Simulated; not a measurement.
```json
{"subject": "LaCoO3 (Pm-3m): phonons and vibrational spectra", "lattice_ang": [[3.7631, 0.0, 0.0], [0.0, 3.7631, -0.0], [0.0, -0.0, 3.7631]], "atoms": [["La", 1.0, 0.0, 0.0], ["Co", 0.5, 0.5, 0.5], ["O", 0.5, 0.5, 1.0], ["O", 0.0, 0.5, 0.5], ["O", 0.5, 1.0, 0.5]], "method": "DFT PBEsol, scalar-relativistic, plane waves, PAW; PAW set soft_1", "program": "unnamed code", "settings_of_one_run": "cutoff 420 eV, 12×12×12 k-mesh, 2×2×2 q-mesh, Methfessel-Paxton occupations, smearing width 0.2 eV, PAW set soft 1", "cost": "2 runs, 11 min in all on 4 threads of Intel Xeon Platinum 8259CL at 2.50GHz (Skylake/Cascade Lake), shared host (the runs of this entry)", "notes": "This run has no spin polarisation, although Co can carry a moment. The program’s warnings: vibrations at or below zero. With no gap, or one that is small against the smearing, the frequencies hang on the k mesh and the smearing, most of all near Kohn anomalies. The phonon runs are without spin polarisation, although Co often carries a moment. Spin-orbit coupling is left out, which can matter for the heavy elements here. The PAW files were made for PBE and serve the other functionals too. The q mesh stands for a supercell only 7.5 Å across, so branches between the solved wavevectors are rough. These are harmonic frequencies at zero temperature: anharmonic shifts, linewidths and thermal expansion are left out.", "results": {"space_group_within_0p01_a": "Pm-3m", "volume_per_atom": "10.7 Å³", "electronic_character": "no gap on this mesh", "highest_optical_mode_at_the_zone_centre_no_lo_to_term": "577 cm⁻¹", "lowest_optical_zone_centre_mode": "43.3 cm⁻¹", "lowest_mode_on_the_q_mesh_acoustic_modes_at_gamma_apart": "-223 cm⁻¹", "highest_frequency_on_the_path_or_at_a_solved_wavevector": "710 cm⁻¹", "imaginary_modes_on_the_2x2x2_q_mesh": "yes"}}
```

[Logs are printed without paths, hosts, clocks, repeated set-up lines and the standing remarks that a program may print on its own settings, such as how far it seeks lower states.]

[Hosts, paths, dates, database ids (printed as entryN), source tags and the programs' standing remarks are cut or masked in the printed files.]
